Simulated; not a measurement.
## Te_O in ZrO2 (Pca2_1), charge +1

Wanted: the geometry of Te_O at charge +1 in ZrO2 (Pca2_1), and the states that it brings. We take a cell of 96 host atoms with 1 O taken out and 1 Te put in.

Main program and level: unnamed code; plane-wave PAW DFT, PBEsol and r2SCAN; relaxation and single points of a defect supercell at fixed charge in a uniform background.

## 1. Starting point

The cell holds 96 atoms: 32 Zr, 63 O and 1 Te. Its edges and angles: a = 10.514 Å, b = 11.386 Å, c = 10.141 Å, α = 90.0°, β = 90.0°, γ = 62.5°. It derives from ZrO2 (space group Pca2_1). Nearest the centre at fractional (0.269, 0.731, 0.500): Te48 at 0.00 Å, Zr4 at 2.13 Å, Zr32 at 2.13 Å, Zr29 at 2.24 Å, Zr1 at 2.25 Å, O41 at 2.53 Å, O9 at 2.54 Å, O33 at 2.54 Å. The cell carries charge +1.

The host's dielectric constants go in as inputs: (5.41, 5.73, 5.43) for the electrons alone, (22.67, 29.02, 27.41) with the ions, from a response run on this crystal (DFPT, PBEsol) at that run's own cell.

The cell's shortest repeat is 10.1 Å.

The total moment is held at 1 μB.

## 2. Geometry, PBEsol

Each atom starts 0.05 Å or so off its site in a random direction. Forces are taken at one point at (¼, ¼, ¼). The cell holds 1 electron fewer than the neutral one, with a uniform background that keeps it neutral on the whole. The electron count is odd, so at least one spin is unpaired; this run locks the moment at 1 μB.

qp1_M1.relax/input.yaml reads:

```yaml
crystal:
  lattice:
    - [10.51374464, 0.0, 0.0]
    - [5.25687232, 10.1001496, 0.0]
    - [0.0, 0.0, 10.14110943]
  atoms:
    - { symbol: Zr, position: [0.08243083, 0.86641349, 0.37366261] }
    - { symbol: Zr, position: [0.33243083, 0.36641349, 0.37366261] }
    - { symbol: Zr, position: [0.19884432, 0.13358651, 0.37366261] }
    - { symbol: Zr, position: [0.44884432, 0.63358651, 0.37366261] }
    - { symbol: Zr, position: [0.16756917, 0.63358651, 0.12366261] }
[... 2 atom lines left out ...]
    - { symbol: Zr, position: [0.30115568, 0.86641349, 0.12366261] }
    - { symbol: O, position: [0.2504575, 0.73094175, 0.25003859] }
[... 1 atom line left out ...]
    - { symbol: O, position: [0.20105873, 0.96502243, 0.30429929] }
    - { symbol: O, position: [0.45105873, 0.46502243, 0.30429929] }
    - { symbol: O, position: [0.16608115, 0.53497757, 0.30429929] }
    - { symbol: O, position: [0.41608115, 0.03497757, 0.30429929] }
[... 1 atom line left out ...]
    - { symbol: O, position: [0.48139925, 0.76905825, 0.25003859] }
[... 7 atom lines left out ...]
    - { symbol: O, position: [0.26860075, 0.73094175, 3.859e-05] }
    - { symbol: Zr, position: [0.08243083, 0.86641349, 0.87366261] }
[... 2 atom lines left out ...]
    - { symbol: Zr, position: [0.44884432, 0.63358651, 0.87366261] }
    - { symbol: Zr, position: [0.16756917, 0.63358651, 0.62366261] }
[... 2 atom lines left out ...]
    - { symbol: Zr, position: [0.30115568, 0.86641349, 0.62366261] }
    - { symbol: O, position: [0.2504575, 0.73094175, 0.75003859] }
[... 1 atom line left out ...]
    - { symbol: O, position: [0.20105873, 0.96502243, 0.80429929] }
    - { symbol: O, position: [0.45105873, 0.46502243, 0.80429929] }
    - { symbol: O, position: [0.16608115, 0.53497757, 0.80429929] }
[... 2 atom lines left out ...]
    - { symbol: O, position: [0.48139925, 0.76905825, 0.75003859] }
    - { symbol: O, position: [0.08391885, 0.96502243, 0.55429929] }
    - { symbol: O, position: [0.33391885, 0.46502243, 0.55429929] }
    - { symbol: O, position: [-0.0004575, 0.76905825, 0.50003859] }
[... 1 atom line left out ...]
    - { symbol: O, position: [0.04894127, 0.53497757, 0.55429929] }
    - { symbol: O, position: [0.29894127, 0.03497757, 0.55429929] }
    - { symbol: O, position: [0.01860075, 0.23094175, 0.50003859] }
    - { symbol: Te, position: [0.26860075, 0.73094175, 0.50003859] }
    - { symbol: Zr, position: [0.58243083, 0.86641349, 0.37366261] }
[... 2 atom lines left out ...]
    - { symbol: Zr, position: [0.94884432, 0.63358651, 0.37366261] }
[... 8 atom lines left out ...]
    - { symbol: O, position: [0.66608115, 0.53497757, 0.30429929] }
    - { symbol: O, position: [0.91608115, 0.03497757, 0.30429929] }
[... 1 atom line left out ...]
    - { symbol: O, position: [0.98139925, 0.76905825, 0.25003859] }
[... 12 atom lines left out ...]
    - { symbol: Zr, position: [0.66756917, 0.63358651, 0.62366261] }
    - { symbol: Zr, position: [0.91756917, 0.13358651, 0.62366261] }
    - { symbol: Zr, position: [0.55115568, 0.36641349, 0.62366261] }
    - { symbol: Zr, position: [0.80115568, 0.86641349, 0.62366261] }
[... 4 atom lines left out ...]
    - { symbol: O, position: [0.66608115, 0.53497757, 0.80429929] }
    - { symbol: O, position: [0.91608115, 0.03497757, 0.80429929] }
[... 1 atom line left out ...]
    - { symbol: O, position: [0.98139925, 0.76905825, 0.75003859] }
[... 2 atom lines left out ...]
    - { symbol: O, position: [0.4995425, 0.76905825, 0.50003859] }
[... 1 atom line left out ...]
    - { symbol: O, position: [0.54894127, 0.53497757, 0.55429929] }
    - { symbol: O, position: [0.79894127, 0.03497757, 0.55429929] }
    - { symbol: O, position: [0.51860075, 0.23094175, 0.50003859] }
    - { symbol: O, position: [0.76860075, 0.73094175, 0.50003859] }
  host:
    repeats: [2, 1, 2]
    atoms:
      - { symbol: Zr, position: [0.16486166, 0.86641349, 0.74732522] }
      - { symbol: Zr, position: [0.66486166, 0.36641349, 0.74732522] }
      # ... 22 more atoms of the perfect host
total_charge: 1
basis:
  ecutwfc: 420
  xc_grid: 2
hamiltonian:
  xc: pbesol
  pseudopotentials: { kind: paw, paw: { folder: soft_1 }, xc_functional: pbe }
kpoints:
  mp_grid: { grid: [1, 1, 1], shift: [0.25, 0.25, 0.25] }
magnetization:
  spin_polarized: true
  initial_magnetization: 1
  spin_locking: { lock_magnetization: hard }
scf:
  occupations: { method: fixed }
  max_iter: 100
output:
  forces: true
  charged_corrections:
    epsilon: [5.41, 5.73, 5.43]
    static_epsilon: [22.67, 29.02, 27.41]
    defect_position: [0.268601, 0.730942, 0.500039]
relax:
  f_tol: 0.02
  max_steps: 80
  random_displacement: { amplitude: 0.05, seed: 4945 }
checkpoint:
  write: "../qp1_M1.relax.run"
  compress: false
  write_wavefunctions: true
  write_every: 100000
```

Command:

```
> dft run input.yaml --threads 8 --pin off --max-ram 22609MiB --backend cpu --events-out ev --progress --plain --runs-dir out
```

Numbers of over 12 decimals in the logs are rounded to 6 here.

Output:

```text
[... repeated set-up lines and file paths are left out, and long positions are rounded to six places ...]
Engine: dft, aarch64-unknown-linux-gnu
Pseudopotentials: kind: paw
Pseudopotential: Zr, paw, valence charge 12, recommended cutoff 420 eV (normal), soft_1/Zr.paw
Pseudopotential: O, paw, valence charge 6, recommended cutoff 420 eV (normal), soft_1/O.paw
Pseudopotential: Te, paw, valence charge 16, recommended cutoff 420 eV (normal), soft_1/Te.paw
Functional definition: PBEsol
  exchange = pbesol_x
  correlation = pbesol_c
Crystal: 96 atoms, lattice volume = 1076.888 Å³
Basis set: ecut = 420 eV, 21045 PW (Γ), exchange–correlation on 144×160×144 points (8 copies of the dense FFT grid, shifted against one another)
Bands: 485, of which v1, the nominal top of the filled ones, is band 389 counted from 1 (388 counted from 0)
Symmetry: 1 space group operations
k-points: 1
Non-local potential: Zr, projectors of the file, l = 0: 3, l = 1: 2, l = 2: 2, l = 3: 1
Non-local potential: O, projectors of the file, l = 0: 2, l = 1: 2, l = 2: 1
Non-local potential: Te, projectors of the file, l = 0: 2, l = 1: 2, l = 2: 2, l = 3: 1
PAW form: soft (Blöchl's): semilocal exchange-correlation on the pseudo side does not see the compensation charge
PAW frozen core: Zr, regenerated for the run's functional, and the local potential with it (the file was generated under x = pbe(κ = 0.804, μ = 0.219515), c = pbe(β = 0.066725))
PAW frozen core: O, regenerated for the run's functional, and the local potential with it (the file was generated under x = pbe(κ = 0.804, μ = 0.219515), c = pbe(β = 0.066725))
PAW frozen core: Te, regenerated for the run's functional, and the local potential with it (the file was generated under x = pbe(κ = 0.804, μ = 0.219515), c = pbe(β = 0.066725))
PAW one-centre angular grid: Zr, 590 points (default); XC on 64 Gauss nodes
PAW one-centre angular grid: O, 110 points (default); XC on 64 Gauss nodes
PAW one-centre angular grid: Te, 590 points (default); XC on 64 Gauss nodes
Initial density: superposition of atomic densities (chi_scale 0.1, normalization cell, long waves kept (reshape's long-wave potential 0.53 eV rms))
Starting moments: Σ|m| = 1 μB on 96 of 96 sites
Initial wavefunctions: pseudopotential atomic-orbital guess
Functional: x = pbesol(κ = 0.804, μ = 0.123457), c = pbesol(β = 0.046)
SCF iter   1: F=—  HF=-174524.974538 eV  |F-HF|=—  |Δ(HF+E_count)|=         —  Δρ=3.07e-2 (↑2.91e-2 ↓3.07e-2)  dr2=7.38e1  dr2_m=1.90e-1  M=1.000 μB ∫|m|=1.060 μB  β_m=0.30  ethr=3.10e-3  ⟨swp⟩=6.0  Hψ=3238  notcnv=0  defer=182
preconditioner: auto → Resta (q_TF=auto, 2.584 Å⁻¹)  ε∞=4.3  [insulator: Δε(μ)=0.162 eV  Ē_g=16.456 eV  n_scr=328 (ndim 8)  ℏωp=29.9 eV  f_vac=0.000  ε∞_Penn≈4.3]
spin=Collinear: Resta preconditioning applied to the charge; magnetization (m = ρ↑ − ρ↓) channel mixes plain (no charge-response kernel on spin).
SCF iter   2: F=—  HF=-174517.148922 eV  |F-HF|=—  |Δ(HF+E_count)|=    7.83e0  Δρ=2.19e-2 (↑2.07e-2 ↓2.19e-2)  dr2=2.66e1  dr2_m=1.07e-1  M=1.000 μB ∫|m|=1.075 μB  β_m=0.51  ethr=3.10e-3  ⟨swp⟩=4.0  Hψ=1452  notcnv=0  defer=188
SCF iter   3: F=—  HF=-174514.746913 eV  |F-HF|=—  |Δ(HF+E_count)|=    2.40e0  Δρ=2.14e-2 (↑1.25e-2 ↓2.14e-2)  dr2=1.30e1  dr2_m=3.76e-1  M=1.000 μB ∫|m|=1.186 μB  β_m=0.45  ethr=3.10e-3  ⟨swp⟩=3.0  Hψ=1455  notcnv=0  defer=182
SCF iter   4: F=—  HF=-174513.356711 eV  |F-HF|=—  |Δ(HF+E_count)|=    1.39e0  Δρ=9.13e-3 (↑5.01e-3 ↓9.13e-3)  dr2=2.49e0  dr2_m=1.39e-1  M=1.000 μB ∫|m|=1.210 μB  β_m=0.56  ethr=1.68e-3  ⟨swp⟩=2.0  Hψ=1244  notcnv=0  defer=185
SCF iter   5: F=—  HF=-174513.151735 eV  |F-HF|=—  |Δ(HF+E_count)|=   2.05e-1  Δρ=4.96e-3 (↑4.23e-3 ↓4.96e-3)  dr2=8.52e-1  dr2_m=1.82e-2  M=1.000 μB ∫|m|=1.130 μB  β_m=0.56  ethr=3.20e-4  ⟨swp⟩=4.0  Hψ=1249  notcnv=0  defer=189
SCF iter   6: F=—  HF=-174513.180593 eV  |F-HF|=—  |Δ(HF+E_count)|=   2.89e-2  Δρ=4.14e-3 (↑1.63e-3 ↓4.14e-3)  dr2=4.60e-1  dr2_m=3.15e-2  M=1.000 μB ∫|m|=1.154 μB  β_m=0.52  ethr=1.10e-4  ⟨swp⟩=2.5  Hψ=1465  notcnv=0  defer=189
SCF iter   7: F=—  HF=-174513.145132 eV  |F-HF|=—  |Δ(HF+E_count)|=   3.55e-2  Δρ=1.65e-3 (↑6.79e-4 ↓1.65e-3)  dr2=6.50e-2  dr2_m=6.67e-3  M=1.000 μB ∫|m|=1.128 μB  β_m=0.57  ethr=5.92e-5  ⟨swp⟩=3.0  Hψ=1190  notcnv=0  defer=189
SCF iter   8: F=—  HF=-174513.147481 eV  |F-HF|=—  |Δ(HF+E_count)|=   2.35e-3  Δρ=5.62e-4 (↑4.56e-4 ↓5.62e-4)  dr2=9.43e-3  dr2_m=4.61e-4  M=1.000 μB ∫|m|=1.112 μB  β_m=0.56  ethr=8.36e-6  ⟨swp⟩=3.5  Hψ=1337  notcnv=0  defer=189
SCF iter   9: F=—  HF=-174513.149942 eV  |F-HF|=—  |Δ(HF+E_count)|=   2.46e-3  Δρ=3.14e-4 (↑2.00e-4 ↓3.14e-4)  dr2=2.26e-3  dr2_m=1.77e-4  M=1.000 μB ∫|m|=1.110 μB  β_m=0.58  ethr=1.21e-6  ⟨swp⟩=2.0  Hψ=1578  notcnv=0  defer=189
SCF iter  10: F=—  HF=-174513.150361 eV  |F-HF|=—  |Δ(HF+E_count)|=   4.18e-4  Δρ=1.21e-4 (↑1.04e-4 ↓1.21e-4)  dr2=4.28e-4  dr2_m=1.58e-5  M=1.000 μB ∫|m|=1.108 μB  β_m=0.55  ethr=2.91e-7  ⟨swp⟩=2.0  Hψ=1393  notcnv=0  defer=189
SCF iter  11: F=—  HF=-174513.150429 eV  |F-HF|=—  |Δ(HF+E_count)|=   6.81e-5  Δρ=4.04e-5 (↑3.48e-5 ↓4.04e-5)  dr2=4.90e-5  dr2_m=1.88e-6  M=1.000 μB ∫|m|=1.108 μB  β_m=0.59  ethr=5.51e-8  ⟨swp⟩=2.0  Hψ=1283  notcnv=0  defer=189
SCF iter  12: F=—  HF=-174513.150452 eV  |F-HF|=—  |Δ(HF+E_count)|=   2.31e-5  Δρ=1.87e-5 (↑1.37e-5 ↓1.87e-5)  dr2=8.68e-6  dr2_m=4.54e-7  M=1.000 μB ∫|m|=1.107 μB  β_m=0.67  ethr=1.29e-9  ⟨swp⟩=2.0  Hψ=2633  notcnv=0
SCF iter  13: F=—  HF=-174513.150457 eV  |F-HF|=—  |Δ(HF+E_count)|=   4.93e-6  Δρ=1.05e-5 (↑7.80e-6 ↓1.05e-5)  dr2=3.11e-6  dr2_m=8.37e-8  M=1.000 μB ∫|m|=1.107 μB  β_m=0.62  ethr=1.12e-9  ⟨swp⟩=3.0  Hψ=2532  notcnv=0
SCF iter  14: F=-174513.150457 eV  HF=-174513.150457 eV  |F-HF|=4.39e-8  |Δ(HF+E_count)|=   1.63e-7  Δρ=2.99e-6 (↑2.49e-6 ↓2.99e-6)  dr2=2.58e-7  dr2_m=1.52e-8  M=1.000 μB ∫|m|=1.107 μB  ethr=4.01e-10  ⟨swp⟩=3.0  Hψ=1951  notcnv=0
SCF 1 converged in 14 iterations: F = -174513.150457 eV  dr2 = 2.58e-7
  greatest PAW one-centre occupation: 1.001 electrons in one spin orbital (limit 2), on the Te atom at site 47 (counted from 0), in its partial waves of l = 2
relax step   1: F+E_penalty+E_count = -174513.15045678 eV  Δ(F+E_penalty+E_count) = +0.000e0 eV  max|allowed force component| = 1.516e1 eV/Å  Δτ_max = 0.0000 Å  (14 SCF iters, dr2 threshold 1.00e-5 eV, accepted)
[... the SCF cycles and remarks between the steps are left out from here to the last step ...]
relax step   2: F+E_penalty+E_count = -174522.48478421 eV  Δ(F+E_penalty+E_count) = -9.334e0 eV  max|allowed force component| = 6.859e0 eV/Å  Δτ_max = 0.1950 Å  (16 SCF iters, dr2 threshold 1.00e-4 eV, accepted)
relax step   3: F+E_penalty+E_count = -174527.61305679 eV  Δ(F+E_penalty+E_count) = -5.128e0 eV  max|allowed force component| = 2.350e0 eV/Å  Δτ_max = 0.1947 Å  (7 SCF iters, dr2 threshold 1.00e-4 eV, accepted)
relax step   4: F+E_penalty+E_count = -174529.40267557 eV  Δ(F+E_penalty+E_count) = -1.790e0 eV  max|allowed force component| = 5.389e-1 eV/Å  Δτ_max = 0.1990 Å  (6 SCF iters, dr2 threshold 1.00e-4 eV, accepted)
relax step   5: F+E_penalty+E_count = -174530.00299020 eV  Δ(F+E_penalty+E_count) = -6.003e-1 eV  max|allowed force component| = 3.861e-1 eV/Å  Δτ_max = 0.2000 Å  (8 SCF iters, dr2 threshold 1.81e-5 eV, accepted)
relax step   6: F+E_penalty+E_count = -174530.12452323 eV  Δ(F+E_penalty+E_count) = -1.215e-1 eV  max|allowed force component| = 3.429e-1 eV/Å  Δτ_max = 0.1405 Å  (7 SCF iters, dr2 threshold 9.32e-6 eV, accepted)
relax step   7: F+E_penalty+E_count = -174530.23275153 eV  Δ(F+E_penalty+E_count) = -1.082e-1 eV  max|allowed force component| = 2.405e-1 eV/Å  Δτ_max = 0.2000 Å  (6 SCF iters, dr2 threshold 6.04e-5 eV, accepted)
relax step   8: F+E_penalty+E_count = -174530.25124397 eV  Δ(F+E_penalty+E_count) = -1.849e-2 eV  max|allowed force component| = 1.471e-1 eV/Å  Δτ_max = 0.0508 Å  (5 SCF iters, dr2 threshold 2.85e-5 eV, accepted)
relax step   9: F+E_penalty+E_count = -174530.25744280 eV  Δ(F+E_penalty+E_count) = -6.199e-3 eV  max|allowed force component| = 6.400e-2 eV/Å  Δτ_max = 0.0116 Å  (5 SCF iters, dr2 threshold 8.08e-6 eV, accepted)
relax step  10: F+E_penalty+E_count = -174530.25839866 eV  Δ(F+E_penalty+E_count) = -9.559e-4 eV  max|allowed force component| = 3.724e-2 eV/Å  Δτ_max = 0.0087 Å  (5 SCF iters, dr2 threshold 7.76e-7 eV, accepted)
SCF iter   1: F=—  HF=-174530.256845 eV  |F-HF|=—  |Δ(HF+E_count)|=         —  Δρ=8.77e-5 (↑8.41e-5 ↓8.77e-5)  dr2=2.04e-4  dr2_m=2.14e-6  M=1.000 μB ∫|m|=1.087 μB  β_m=0.30  ethr=2.39e-7  ⟨swp⟩=5.0  Hψ=1864  notcnv=0  defer=189
SCF iter   2: F=—  HF=-174530.256833 eV  |F-HF|=—  |Δ(HF+E_count)|=   1.23e-5  Δρ=5.79e-5 (↑5.55e-5 ↓5.79e-5)  dr2=7.68e-5  dr2_m=1.13e-6  M=1.000 μB ∫|m|=1.087 μB  β_m=0.52  ethr=2.63e-8  ⟨swp⟩=2.0  Hψ=1040  notcnv=0  defer=180
SCF iter   3: F=—  HF=-174530.258830 eV  |F-HF|=—  |Δ(HF+E_count)|=   2.00e-3  Δρ=1.76e-5 (↑1.68e-5 ↓1.76e-5)  dr2=7.24e-6  dr2_m=9.93e-8  M=1.000 μB ∫|m|=1.087 μB  β_m=0.55  ethr=9.89e-9  ⟨swp⟩=2.0  Hψ=1503  notcnv=0  defer=180
SCF iter   4: F=—  HF=-174530.258830 eV  |F-HF|=—  |Δ(HF+E_count)|=   5.44e-7  Δρ=4.50e-6 (↑4.50e-6 ↓4.46e-6)  dr2=7.11e-7  dr2_m=4.12e-9  M=1.000 μB ∫|m|=1.087 μB  β_m=0.69  ethr=9.32e-10  ⟨swp⟩=2.0  Hψ=1315  notcnv=0  defer=180
SCF iter   5: F=—  HF=-174530.258830 eV  |F-HF|=—  |Δ(HF+E_count)|=   2.48e-8  Δρ=2.10e-6 (↑1.87e-6 ↓2.10e-6)  dr2=1.47e-7  dr2_m=5.24e-10  M=1.000 μB ∫|m|=1.087 μB  β_m=0.62  ethr=9.15e-11  ⟨swp⟩=2.0  Hψ=1507  notcnv=0  defer=180
SCF iter   6: F=-174530.258830 eV  HF=-174530.258830 eV  |F-HF|=2.50e-9  |Δ(HF+E_count)|=   1.73e-8  Δρ=6.75e-7 (↑6.43e-7 ↓6.75e-7)  dr2=1.43e-8  dr2_m=8.56e-11  M=1.000 μB ∫|m|=1.087 μB  ethr=1.29e-11  ⟨swp⟩=3.5  Hψ=2380  notcnv=0
SCF 11 converged in 6 iterations: F = -174530.258830 eV  dr2 = 1.43e-8
relax step  11: F+E_penalty+E_count = -174530.25882952 eV  Δ(F+E_penalty+E_count) = -4.309e-4 eV  max|allowed force component| = 8.938e-3 eV/Å  Δτ_max = 0.0033 Å  (6 SCF iters, accepted)
NSCF: frozen V_eff on 1 k-points
the band table was solved once a step of the walk had ended and its energy, with any forces and stress, was formed, with the checks that follow a solve (3931 applications of the Hamiltonian). They found nothing against the state; [...]
SCF converged after 6 iterations
Stability checked in part: among states of this total moment the steps that led to this state did not find it unstable. No probe was made; neither looks for a lower state of another moment (fixed_total_moment; see scf.lower_state_search)
Magnetization: 1.0000 μB (389.0000 up, 388.0000 down)
Absolute magnetization: 1.0872 μB (∫|ρ↑−ρ↓|, with the PAW one-centre terms)
Spin contamination: 0.0021 ħ² per cell (⟨S²⟩ above its minimum at these occupations)
Per-site moments (μB) at R_I (Å): [(0.026645, 0.822564), (0.000367401, 0.830607), (6.778002992613112e-5, 0.830337), [... 93 left out ...]
Free energy (F): -174530.258830 eV
Harris-Foulkes:  -174530.258830 eV  (|F-HF|=2.50e-9)
Internal energy: -174530.258830 eV  (E = F + TS)
E sigma→0 (E₀):  -174530.258830 eV
Fermi energy:    13.235089 (↑ 13.235089, ↓ 12.689055) eV
--- Per-component energies (eV) ---
  E_band       = -2407.791604
  E_kinetic    = 20987.986546
  E_local      = -37411.141830  (includes V_loc(G=0)·N_el)
  E_nonlocal   = 5743.668957
  E_hartree    = 13083.947327
  E_xc         = -9557.082923
  E_vxc        = -11738.869004  (∫ρ·V_xc dr)
  E_paw        = -107579.962199  (= ΣΔE_a)
  E_vpaw       = -6157.378456  (= ΣTr[D̂ρ^β])
  E_aug_tail   = 0.048181  (compensation charges beyond the density's cutoff)
  E_ewald      = -59805.623909
  E_core_change = 7.901021  (= ΣΔE_core)
  E_smearing   = -0.000000  (= −TS)
  E_closure    = -0.000000  (closes the sum)
  E_deformation_potential = 21.507647  (in the stress; not in F)
  Σ components = -174530.258830   (vs F -174530.258830, Δ=0.00e0)
--- Forces (eV/Å), atoms counted from 1 ---
  atom   1  Zr     0.00268954     0.00367227    -0.00082543
  atom   2  Zr     0.00145065    -0.00180024     0.00063971
  [... 1 atom left out ...]
  atom   4  Zr    -0.00815302    -0.00058677     0.00553481
  [... 4 atoms left out ...]
  atom   9  O      0.00661998    -0.00407261     0.00486806
  [... 19 atoms left out ...]
  atom  29  Zr     0.00060079     0.00265303     0.00504786
  [... 2 atoms left out ...]
  atom  32  Zr     0.00620221     0.00447359    -0.00261591
  atom  33  O     -0.00618149     0.00018861     0.00200230
  [... 7 atoms left out ...]
  atom  41  O      0.00069088    -0.00142946    -0.00148898
  [... 1 atom left out ...]
  atom  43  O     -0.00211832    -0.00432812     0.00103937
  [... 4 atoms left out ...]
  atom  48  Te     0.00427950     0.00095288     0.00481872
  [... 42 atoms left out ...]
  atom  91  O     -0.00259397     0.00275931     0.00025275
  [... 5 atoms left out ...]
  max |Σ_I F_I| component: 3.25e-5 eV/Å
--- Charged-cell corrections in eV (Makov–Payne, q = +1.000 e, ε = [22.670, 29.020, 27.410]) ---
  F (periodic)     = -174530.258830  (uncorrected; the corrections below are reported, never added to it)
  E_corr1          = +0.076570  (monopole, q²α_M/2ε̄L, of the cell on which ε is isotropic)
  F Makov-Payne    = -174530.182260  (F + E_corr1; no measured alignment; for a localised charge, not one spread in a band: unchecked)
  no potential alignment in this run, which stands beside a crystal: run the host's input off dft write-host-input, and read the two finished runs by dft place-levels (neither reads a slab, a wire or a sheet, whose cell leaves a vacuum)
--- Band table (eV) ---
  k-point 0 ↑: bands = ["-35.9922", "-35.9897", "-35.9547", "-35.9440", [... 477 left out ...] "18.3287", "18.3556", "18.4196", "18.4988"]
  k-point 0 ↓: bands = ["-35.9913", "-35.9895", "-35.9440", "-35.9371", [... 477 left out ...] "18.3383", "18.3645", "18.4270", "18.5152"]
--- Relaxed structure (11 steps of the walk, 11 accepted, 0 SCFs on fresh bases) ---
  F+E_penalty+E_count = -174530.25882952 eV   max|allowed force component| = 8.938e-3 eV/Å
  atoms:
    - { symbol: Zr, position: [0.075985, 0.874028, 0.371396] }
    - { symbol: Zr, position: [0.330825, 0.367752, 0.375489] }
    [... 1 atom left out ...]
    - { symbol: Zr, position: [0.480950, 0.621153, 0.325776] }
    [... 4 atoms left out ...]
    - { symbol: O, position: [0.251879, 0.734676, 0.250950] }
    [... 19 atoms left out ...]
    - { symbol: Zr, position: [0.148231, 0.618791, 0.644985] }
    [... 2 atoms left out ...]
    - { symbol: Zr, position: [0.288438, 0.914178, 0.672253] }
    - { symbol: O, position: [0.231629, 0.742412, 0.772078] }
    [... 7 atoms left out ...]
    - { symbol: O, position: [0.091309, 0.963778, 0.563684] }
    [... 1 atom left out ...]
    - { symbol: O, position: [0.006801, 0.766663, 0.506745] }
    [... 4 atoms left out ...]
    - { symbol: Te, position: [0.318739, 0.701434, 0.531589] }
    [... 42 atoms left out ...]
    - { symbol: O, position: [0.542239, 0.736954, 0.471943] }
    [... 5 atoms left out ...]
```

Wall time 7.1 min (8 threads of Arm Neoverse V2, shared host); peak memory 5.6 GiB.

Step by step:

```tsv
step	energy less that of the first step (eV)	largest force component (eV/Å)
1	0.0000	15.1629
2	-9.3343	6.8586
3	-14.4626	2.3502
4	-16.2522	0.5389
5	-16.8525	0.3861
6	-16.9741	0.3429
7	-17.0823	0.2405
8	-17.1008	0.1471
9	-17.1070	0.0640
10	-17.1079	0.0372
11	-17.1084	0.0089
```

The atoms that moved most (Å, from the sites as typed, ahead of the random displacement, the mean shift of all atoms taken out):

```tsv
atom	dx	dy	dz	length
Zr32	0.121	0.482	0.494	0.701
Te48	0.376	-0.298	0.322	0.577
Zr4	0.276	-0.126	-0.484	0.571
O91	0.284	-0.324	-0.283	0.516
O35	-0.130	0.135	0.372	0.417
Zr29	-0.278	-0.150	0.218	0.383
O38	-0.261	-0.124	-0.196	0.350
O61	0.206	-0.098	-0.212	0.311
```

The largest force component ends at 0.0089 eV/Å, within the tolerance of 0.02 eV/Å. The energy fell by 17.11 eV, counted from the randomly displaced start.

Neighbours of Te48 at the end:

```tsv
atom	distance (Å)
O93	2.397
O33	2.571
Zr4	2.581
O91	2.632
Zr29	2.642
Zr32	2.700
O42	2.847
O41	2.855
Zr1	2.895
O9	2.914
```

(Part 1 of 2 ends here.)

[Logs are printed without paths, hosts, clocks, repeated set-up lines and the standing remarks that a program may print on its own settings, such as how far it seeks lower states.]

[Hosts, paths, dates, database ids (printed as entryN), source tags and the programs' standing remarks are cut or masked in the printed files.]

[A defect's name tells the site on which it was built; relaxed atoms can leave that site.]

[For some hosts the program warned that the k-mesh of the response run may be too coarse for force constants and the static dielectric constant; such warnings are not shown here.]
